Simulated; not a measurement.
# Charge state 0 of B_C-B_C in C (Fd-3m)

How does the lattice of C (Fd-3m) respond to B_C-B_C at charge 0, and which states lie at the filling edge? The model is a cell of 216 host atoms with 2 B put on sites of the host.

Calculated with an electronic-structure code; plane-wave PAW DFT, LDA; relaxation and single points of a defect supercell.

## (1) Set-up

The cell holds 216 atoms: 214 C and 2 B. Its edges and angles: a = 10.595 Å, b = 10.595 Å, c = 10.595 Å, α = 90.0°, β = 90.0°, γ = 90.0°. It derives from C (space group Fd-3m). Nearest the centre at fractional (0.375, 0.375, 0.375): B105 at 0.76 Å, B109 at 0.76 Å, C16 at 1.92 Å, C107 at 1.92 Å, C106 at 1.92 Å, C31 at 1.92 Å, C78 at 1.92 Å, C108 at 1.92 Å.

Screening for the image-charge correction: ε∞ = 5.87, ε0 = 5.87, from a response run on this crystal (DFPT, PBEsol) at that run's own cell.

The cell's shortest repeat is 10.6 Å.

Spin is on, and the cell's moment is fixed at 2 μB.

## (2) Geometry, LDA

Random displacements of about 0.05 Å break the site symmetry at the start, so that the relaxation can reach a distorted minimum if there is one. Forces are taken at the zone centre alone. The moment is locked at 2 μB to get this spin state; other moments, where tried, are runs of their own.

Input file q0_M2.relax_smeared/input.yaml:

```yaml
crystal:
  lattice:
    - [3.53172939, 0.0, 0.0]
    - [0.0, 3.53172939, 0.0]
    - [0.0, 0.0, 3.53172939]
  atoms:
    - { symbol: C, position: [0.0, 0.0, 0.0] }
    - { symbol: C, position: [0.0, 0.5, 0.5] }
    - { symbol: C, position: [0.5, 0.0, 0.5] }
    - { symbol: C, position: [0.5, 0.5, 0.0] }
    - { symbol: C, position: [0.25, 0.25, 0.25] }
    - { symbol: C, position: [0.25, 0.75, 0.75] }
    - { symbol: C, position: [0.75, 0.25, 0.75] }
    - { symbol: C, position: [0.75, 0.75, 0.25] }
  supercell: [3, 3, 3]
  defects:
    - { substitution: { at: 108, symbol: B } }
    - { substitution: { at: 104, symbol: B } }
basis:
  ecutwfc: 420
  xc_grid: 2
hamiltonian:
  xc: lda
kpoints:
  mp_grid: { grid: [1, 1, 1] }
magnetization:
  spin_polarized: true
  initial_magnetization: 2
  spin_locking: { lock_magnetization: hard }
scf:
  occupations: { method: fermi_dirac, width: 0.01 }
  max_iter: 80
output:
  forces: true
  charged_corrections:
    epsilon: 5.87
    static_epsilon: 5.87
    defect_position: [0.375, 0.375, 0.375]
relax:
  f_tol: 0.01
  max_steps: 80
  random_displacement: { amplitude: 0.05, seed: 8511 }
checkpoint:
  write: "../q0_M2.relax_smeared.run"
  compress: false
  write_wavefunctions: true
  write_every: 100000
```

Started as:

```
$ dft run input.yaml --threads 4 --pin off --max-ram 14131MiB --backend cpu --events-out ev --progress --plain --runs-dir out
```

Numbers of over 12 decimals in the logs are rounded to 6 here.

The program printed:

```text
[... repeated set-up lines and file paths are left out, and long positions are rounded to six places ...]
Engine: dft, aarch64-unknown-linux-gnu
Pseudopotentials: kind: paw
Pseudopotential: C, paw, valence charge 4, recommended cutoff 420 eV (normal), C.paw
Pseudopotential: B, paw, valence charge 3, recommended cutoff 420 eV (normal), B.paw
Functional definition: SPW92
  exchange = slater_x
  correlation = pw_c
Crystal: 216 atoms, lattice volume = 1189.395 Å³
Basis set: ecut = 420 eV, 23127 PW (Γ), exchange–correlation on 144×144×144 points (8 copies of the dense FFT grid, shifted against one another)
Bands: 648, of which v1, the nominal top of the filled ones, is band 431 counted from 1 (430 counted from 0)
Symmetry: 1 space group operations
k-points: 1
Non-local potential: C, projectors of the file, l = 0: 2, l = 1: 2, l = 2: 1
Non-local potential: B, projectors of the file, l = 0: 2, l = 1: 2, l = 2: 1
PAW form: soft (Blöchl's): semilocal exchange-correlation on the pseudo side does not see the compensation charge
PAW frozen core: C, regenerated for the run's functional, and the local potential with it (the file was generated under x = pbe(κ = 0.804, μ = 0.219515), c = pbe(β = 0.066725))
PAW frozen core: B, regenerated for the run's functional, and the local potential with it (the file was generated under x = pbe(κ = 0.804, μ = 0.219515), c = pbe(β = 0.066725))
PAW one-centre angular grid: C, 110 points (default); XC on 64 Gauss nodes
PAW one-centre angular grid: B, 110 points (default); XC on 64 Gauss nodes
Initial density: superposition of atomic densities (chi_scale 0.1, normalization cell, long waves kept (reshape's long-wave potential 0.24 eV rms))
Starting moments: Σ|m| = 2 μB on 216 of 216 sites
Initial wavefunctions: pseudopotential atomic-orbital guess
Functional: x = slater, c = lda
SCF iter   1: F=—  HF=-52361.636160 eV  |F-HF|=—  |Δ(HF+E_count)|=         —  Δρ=7.61e-2 (↑7.61e-2 ↓7.51e-2)  dr2=2.19e2  dr2_m=7.78e-3  M=2.000 μB ∫|m|=2.001 μB  β_m=0.30  ethr=3.10e-3  ⟨swp⟩=5.0  Hψ=5276  notcnv=0  defer=224
preconditioner: auto → Resta (q_TF=auto, 2.586 Å⁻¹)  ε∞=4.3  [insulator: Δε(μ)=0.045 eV  Ē_g=17.300 eV  σ=0.010 eV  W_gap=0.81  n_scr=364 (ndim 8)  ℏωp=31.6 eV  f_vac=0.000  D(μ)=17.34/eV (n_scr^D=80)  ε∞_Penn≈4.3]
spin=Collinear: Resta preconditioning applied to the charge; magnetization (m = ρ↑ − ρ↓) channel mixes plain (no charge-response kernel on spin).
SCF iter   2: F=—  HF=-52324.850921 eV  |F-HF|=—  |Δ(HF+E_count)|=    3.68e1  Δρ=5.48e-2 (↑5.48e-2 ↓5.41e-2)  dr2=1.12e2  dr2_m=4.14e-3  M=2.000 μB ∫|m|=2.004 μB  β_m=0.65  ethr=3.10e-3  ⟨swp⟩=2.0  Hψ=2032  notcnv=0  defer=420
SCF iter   3: F=—  HF=-52283.500715 eV  |F-HF|=—  |Δ(HF+E_count)|=    4.14e1  Δρ=9.10e-3 (↑4.27e-3 ↓9.10e-3)  dr2=3.78e0  dr2_m=1.60e-1  M=2.000 μB ∫|m|=2.040 μB  β_m=0.82  ethr=3.10e-3  ⟨swp⟩=4.0  Hψ=1782  notcnv=0  defer=420
SCF iter   4: F=—  HF=-52283.524792 eV  |F-HF|=—  |Δ(HF+E_count)|=   2.41e-2  Δρ=6.73e-3 (↑2.47e-3 ↓6.73e-3)  dr2=3.31e0  dr2_m=8.61e-2  M=2.000 μB ∫|m|=2.024 μB  β_m=0.66  ethr=4.39e-4  ⟨swp⟩=3.0  Hψ=2133  notcnv=0  defer=420
SCF iter   5: F=—  HF=-52283.100132 eV  |F-HF|=—  |Δ(HF+E_count)|=   4.25e-1  Δρ=2.31e-3 (↑9.56e-4 ↓2.31e-3)  dr2=3.38e-1  dr2_m=9.98e-3  M=2.000 μB ∫|m|=2.024 μB  β_m=0.83  ethr=3.84e-4  ⟨swp⟩=2.5  Hψ=1330  notcnv=0  defer=420
SCF iter   6: F=—  HF=-52283.055207 eV  |F-HF|=—  |Δ(HF+E_count)|=   4.49e-2  Δρ=6.24e-4 (↑2.62e-4 ↓6.24e-4)  dr2=2.93e-2  dr2_m=7.41e-4  M=2.000 μB ∫|m|=2.025 μB  β_m=0.78  ethr=3.92e-5  ⟨swp⟩=2.5  Hψ=1478  notcnv=0  defer=420
SCF iter   7: F=—  HF=-52283.051340 eV  |F-HF|=—  |Δ(HF+E_count)|=   3.87e-3  Δρ=1.27e-4 (↑3.72e-5 ↓1.27e-4)  dr2=7.82e-4  dr2_m=3.81e-5  M=2.000 μB ∫|m|=2.027 μB  β_m=0.80  ethr=3.40e-6  ⟨swp⟩=3.0  Hψ=1280  notcnv=0  defer=420
SCF iter   8: F=—  HF=-52283.053239 eV  |F-HF|=—  |Δ(HF+E_count)|=   1.90e-3  Δρ=3.04e-5 (↑1.73e-5 ↓3.04e-5)  dr2=2.77e-5  dr2_m=2.22e-6  M=2.000 μB ∫|m|=2.026 μB  β_m=0.84  ethr=9.07e-8  ⟨swp⟩=2.0  Hψ=1634  notcnv=0  defer=420
SCF iter   9: F=—  HF=-52283.053237 eV  |F-HF|=—  |Δ(HF+E_count)|=   2.08e-6  Δρ=7.48e-6 (↑3.87e-6 ↓7.48e-6)  dr2=1.80e-6  dr2_m=1.32e-7  M=2.000 μB ∫|m|=2.026 μB  β_m=0.81  ethr=2.90e-10  ⟨swp⟩=2.0  Hψ=3749  notcnv=0
SCF iter  10: F=-52283.053236 eV  HF=-52283.053236 eV  |F-HF|=3.29e-8  |Δ(HF+E_count)|=   2.29e-7  Δρ=1.26e-6 (↑1.16e-6 ↓1.26e-6)  dr2=4.83e-8  dr2_m=3.50e-9  M=2.000 μB ∫|m|=2.026 μB  ethr=2.09e-10  ⟨swp⟩=3.0  Hψ=2293  notcnv=0
SCF 1 converged in 10 iterations: F = -52283.053236 eV  dr2 = 4.83e-8
  greatest PAW one-centre occupation: 0.659 electrons in one spin orbital (limit 2), on the C atom at site 106 (counted from 0), in its partial waves of l = 0
relax step   1: F+E_penalty+E_count = -52283.05323632 eV  Δ(F+E_penalty+E_count) = +0.000e0 eV  max|allowed force component| = 3.639e0 eV/Å  Δτ_max = 0.0000 Å  (10 SCF iters, dr2 threshold 2.50e-6 eV, accepted)
[... the SCF cycles and remarks between the steps are left out from here to the last step ...]
relax step   2: F+E_penalty+E_count = -52293.14029778 eV  Δ(F+E_penalty+E_count) = -1.009e1 eV  max|allowed force component| = 1.713e0 eV/Å  Δτ_max = 0.0663 Å  (5 SCF iters, dr2 threshold 1.00e-4 eV, accepted)
relax step   3: F+E_penalty+E_count = -52295.42999902 eV  Δ(F+E_penalty+E_count) = -2.290e0 eV  max|allowed force component| = 3.906e-1 eV/Å  Δτ_max = 0.0583 Å  (5 SCF iters, dr2 threshold 1.00e-4 eV, accepted)
relax step   4: F+E_penalty+E_count = -52295.44722693 eV  Δ(F+E_penalty+E_count) = -1.723e-2 eV  max|allowed force component| = 1.324e-1 eV/Å  Δτ_max = 0.0103 Å  (5 SCF iters, dr2 threshold 9.53e-6 eV, accepted)
relax step   5: F+E_penalty+E_count = -52295.44874861 eV  Δ(F+E_penalty+E_count) = -1.522e-3 eV  max|allowed force component| = 3.390e-2 eV/Å  Δτ_max = 0.0039 Å  (4 SCF iters, dr2 threshold 1.10e-6 eV, accepted)
relax step   6: F+E_penalty+E_count = -52295.44886630 eV  Δ(F+E_penalty+E_count) = -1.177e-4 eV  max|allowed force component| = 6.460e-3 eV/Å  Δτ_max = 0.0012 Å  (5 SCF iters, accepted)
relax step   7: F+E_penalty+E_count = -52295.44887792 eV  Δ(F+E_penalty+E_count) = -1.162e-5 eV  max|allowed force component| = 6.609e-3 eV/Å  Δτ_max = 0.0002 Å  (4 SCF iters, accepted)
relax step   8: F+E_penalty+E_count = -52295.44889709 eV  Δ(F+E_penalty+E_count) = -1.917e-5 eV  max|allowed force component| = 1.045e-2 eV/Å  Δτ_max = 0.0003 Å  (4 SCF iters, accepted)
relax step   9: F+E_penalty+E_count = -52295.44894498 eV  Δ(F+E_penalty+E_count) = -4.789e-5 eV  max|allowed force component| = 1.868e-2 eV/Å  Δτ_max = 0.0010 Å  (5 SCF iters, dr2 threshold 1.09e-7 eV, accepted)
relax step  10: F+E_penalty+E_count = -52295.44898713 eV  Δ(F+E_penalty+E_count) = -4.215e-5 eV  max|allowed force component| = 1.751e-2 eV/Å  Δτ_max = 0.0011 Å  (5 SCF iters, dr2 threshold 3.49e-7 eV, accepted)
relax step  11: F+E_penalty+E_count = -52295.44905023 eV  Δ(F+E_penalty+E_count) = -6.310e-5 eV  max|allowed force component| = 1.058e-2 eV/Å  Δτ_max = 0.0010 Å  (5 SCF iters, dr2 threshold 2.70e-7 eV, accepted)
relax step  12: F+E_penalty+E_count = -52295.44904242 eV  Δ(F+E_penalty+E_count) = +7.816e-6 eV  max|allowed force component| = 8.378e-3 eV/Å  Δτ_max = 0.0014 Å  (6 SCF iters, accepted)
relax step  13: F+E_penalty+E_count = -52295.44909197 eV  Δ(F+E_penalty+E_count) = -4.956e-5 eV  max|allowed force component| = 4.056e-3 eV/Å  Δτ_max = 0.0002 Å  (4 SCF iters, accepted)
SCF iter   1: F=—  HF=-52295.447111 eV  |F-HF|=—  |Δ(HF+E_count)|=         —  Δρ=3.65e-5 (↑2.11e-5 ↓3.65e-5)  dr2=2.50e-5  dr2_m=1.79e-6  M=2.000 μB ∫|m|=2.037 μB  β_m=0.30  ethr=3.01e-8  ⟨swp⟩=4.0  Hψ=2726  notcnv=0  defer=420
SCF iter   2: F=—  HF=-52295.449094 eV  |F-HF|=—  |Δ(HF+E_count)|=   1.98e-3  Δρ=2.43e-5 (↑1.44e-5 ↓2.43e-5)  dr2=1.01e-5  dr2_m=7.83e-7  M=2.000 μB ∫|m|=2.037 μB  β_m=0.57  ethr=2.90e-9  ⟨swp⟩=1.5  Hψ=1544  notcnv=0  defer=420
SCF iter   3: F=—  HF=-52295.449090 eV  |F-HF|=—  |Δ(HF+E_count)|=   3.23e-6  Δρ=2.62e-6 (↑1.95e-6 ↓2.62e-6)  dr2=1.36e-7  dr2_m=7.75e-9  M=2.000 μB ∫|m|=2.037 μB  β_m=0.63  ethr=1.17e-9  ⟨swp⟩=2.0  Hψ=1521  notcnv=0  defer=420
SCF iter   4: F=-52295.449090 eV  HF=-52295.449090 eV  |F-HF|=4.31e-9  |Δ(HF+E_count)|=   3.51e-8  Δρ=5.11e-7 (↑5.11e-7 ↓4.54e-7)  dr2=8.49e-9  dr2_m=1.96e-10  M=2.000 μB ∫|m|=2.037 μB  ethr=1.16e-11  ⟨swp⟩=3.0  Hψ=2845  notcnv=0
SCF 14 converged in 4 iterations: F = -52295.449090 eV  dr2 = 8.49e-9
relax step  14: F+E_penalty+E_count = -52295.44909035 eV  Δ(F+E_penalty+E_count) = +1.623e-6 eV  max|allowed force component| = 3.312e-3 eV/Å  Δτ_max = 0.0002 Å  (4 SCF iters, accepted)
NSCF: frozen V_eff on 1 k-points
the band table was solved once a step of the walk had ended and its energy, with any forces and stress, was formed, with the checks that follow a solve (5307 applications of the Hamiltonian). They found nothing against the state; [...]
SCF converged after 4 iterations
Magnetization: 2.0000 μB (432.0000 up, 430.0000 down)
Absolute magnetization: 2.0360 μB (∫|ρ↑−ρ↓|, with the PAW one-centre terms)
Spin contamination: 0.0009 ħ² per cell (⟨S²⟩ above its minimum at these occupations)
Per-site moments (μB) at R_I (Å): [(0.00344759, 0.630278), (0.0040492, 0.630677), (0.00413587, 0.630449), [... 213 left out ...]
Free energy (F): -52295.449090 eV
Harris-Foulkes:  -52295.449090 eV  (|F-HF|=4.31e-9)
Internal energy: -52295.447715 eV  (E = F + TS)
E sigma→0 (E₀):  -52295.448403 eV
Entropy (-TS):   -0.001376 eV (-0.006 meV/atom)
Fermi energy:    13.970406 (↑ 15.960961, ↓ 13.729532) eV
--- Per-component energies (eV) ---
  E_band       = 3888.053947
  E_kinetic    = 20078.443339
  E_local      = -13199.415707  (includes V_loc(G=0)·N_el)
  E_nonlocal   = 5996.437266
  E_hartree    = 2844.614867
  E_xc         = -10470.332531
  E_vxc        = -13032.698650  (∫ρ·V_xc dr)
  E_paw        = -19804.196180  (= ΣΔE_a)
  E_vpaw       = -1643.944100  (= ΣTr[D̂ρ^β])
  E_aug_tail   = 0.001825  (compensation charges beyond the density's cutoff)
  E_ewald      = -37754.538418
  E_core_change = 13.537824  (= ΣΔE_core)
  E_smearing   = -0.001376  (= −TS)
  E_closure    = -0.000000  (closes the sum)
  Σ components = -52295.449090   (vs F -52295.449090, Δ=0.00e0)
--- Forces (eV/Å), atoms counted from 1 ---
  atom   1  C      0.00159010     0.00101269     0.00008089
  atom   2  C      0.00119221     0.00017494    -0.00085392
  [... 13 atoms left out ...]
  atom  16  C     -0.00222641     0.00217795    -0.00024045
  [... 14 atoms left out ...]
  atom  31  C     -0.00214995    -0.00117645     0.00136294
  [... 46 atoms left out ...]
  atom  78  C     -0.00163099     0.00191673     0.00040265
  [... 5 atoms left out ...]
  atom  84  C      0.00141817    -0.00099092    -0.00009553
  [... 3 atoms left out ...]
  atom  88  C     -0.00106601     0.00180880    -0.00021154
  [... 16 atoms left out ...]
  atom 105  B      0.00141387     0.00011772    -0.00149131
  atom 106  C      0.00228572    -0.00109659    -0.00089656
  atom 107  C      0.00297671     0.00078733    -0.00124362
  atom 108  C      0.00226205    -0.00241034     0.00109967
  atom 109  B     -0.00093251     0.00123431    -0.00004536
  [... 107 atoms left out ...]
  max |Σ_I F_I| component: 7.57e-6 eV/Å
--- Band table (eV) ---
  k-point 0 ↑: bands = ["-8.1714", "-7.1726", "-7.1693", "-7.1477", [... 640 left out ...] "24.3743", "24.3749", "24.3810", "24.3819"]
  k-point 0 ↓: bands = ["-8.1622", "-7.1644", "-7.1615", "-7.1379", [... 640 left out ...] "24.3841", "24.3870", "24.3911", "24.3933"]
--- Relaxed structure (14 steps of the walk, 14 accepted, 0 SCFs on fresh bases) ---
  F+E_penalty+E_count = -52295.44909035 eV   max|allowed force component| = 3.312e-3 eV/Å
  atoms:
    - { symbol: C, position: [0.000120, -0.000173, 8.699416214207384e-6] }
    - { symbol: C, position: [0.000195, 0.166537, 0.166717] }
    [... 13 atoms left out ...]
    - { symbol: C, position: [0.248312, 0.247182, 0.419996] }
    [... 14 atoms left out ...]
    - { symbol: C, position: [0.248315, 0.419819, 0.247364] }
    [... 46 atoms left out ...]
    - { symbol: C, position: [0.420462, 0.247249, 0.247431] }
    [... 5 atoms left out ...]
    - { symbol: C, position: [0.500853, 0.165739, 0.332938] }
    [... 3 atoms left out ...]
    - { symbol: C, position: [0.584287, 0.248564, 0.416849] }
    [... 16 atoms left out ...]
    - { symbol: B, position: [0.327890, 0.328207, 0.328393] }
    - { symbol: C, position: [0.329785, 0.502096, 0.502276] }
    - { symbol: C, position: [0.501932, 0.329529, 0.502341] }
    - { symbol: C, position: [0.501936, 0.502165, 0.329708] }
    - { symbol: B, position: [0.422356, 0.421137, 0.421315] }
    [... 107 atoms left out ...]
```

Elapsed: 9.4 min, on 4 threads of Arm Neoverse V1, shared host; peak memory 4.4 GiB; 36 min of CPU time.

Step by step:

```
step  energy less that of the first step (eV)  largest force component (eV/Å)
   1                                   0.0000                          3.6391
   2                                 -10.0871                          1.7130
   3                                 -12.3768                          0.3906
   4                                 -12.3940                          0.1324
   5                                 -12.3955                          0.0339
   6                                 -12.3956                          0.0065
   7                                 -12.3956                          0.0066
   8                                 -12.3957                          0.0105
   9                                 -12.3957                          0.0187
  10                                 -12.3958                          0.0175
  11                                 -12.3958                          0.0106
  12                                 -12.3958                          0.0084
  13                                 -12.3959                          0.0041
  14                                 -12.3959                          0.0033
```

The atoms that moved most (Å, from the sites as typed, ahead of the random displacement, the mean shift of all atoms taken out):

```
atom      dx      dy      dz  length
B105  -0.059  -0.051  -0.051   0.093
B109   0.059   0.051   0.051   0.093
C106  -0.039   0.026   0.026   0.053
 C78   0.039  -0.026  -0.026   0.053
 C16  -0.019  -0.026   0.037   0.049
C108   0.019   0.026  -0.037   0.049
 C31  -0.019   0.037  -0.026   0.049
C107   0.019  -0.037   0.026   0.049
```

The largest force component ends at 0.0033 eV/Å, within the tolerance of 0.01 eV/Å. The energy fell by 12.40 eV, counted from the randomly displaced start.

Neighbours of the ideal centre at the end:

```
atom  distance (Å)
B109         0.855
B105         0.860
C108         1.963
 C31         1.964
C107         1.965
C106         1.965
 C16         1.965
 C78         1.973
```

(Continued in part 2 of 2.)

[Logs are printed without paths, hosts, clocks, repeated set-up lines and the standing remarks that a program may print on its own settings, such as how far it seeks lower states.]

[Hosts, paths, dates, database ids (printed as entryN), source tags and the programs' standing remarks are cut or masked in the printed files.]

[A defect's name tells the site on which it was built; relaxed atoms can leave that site.]

[For some hosts the program warned that the k-mesh of the response run may be too coarse for force constants and the static dielectric constant; such warnings are not shown here.]
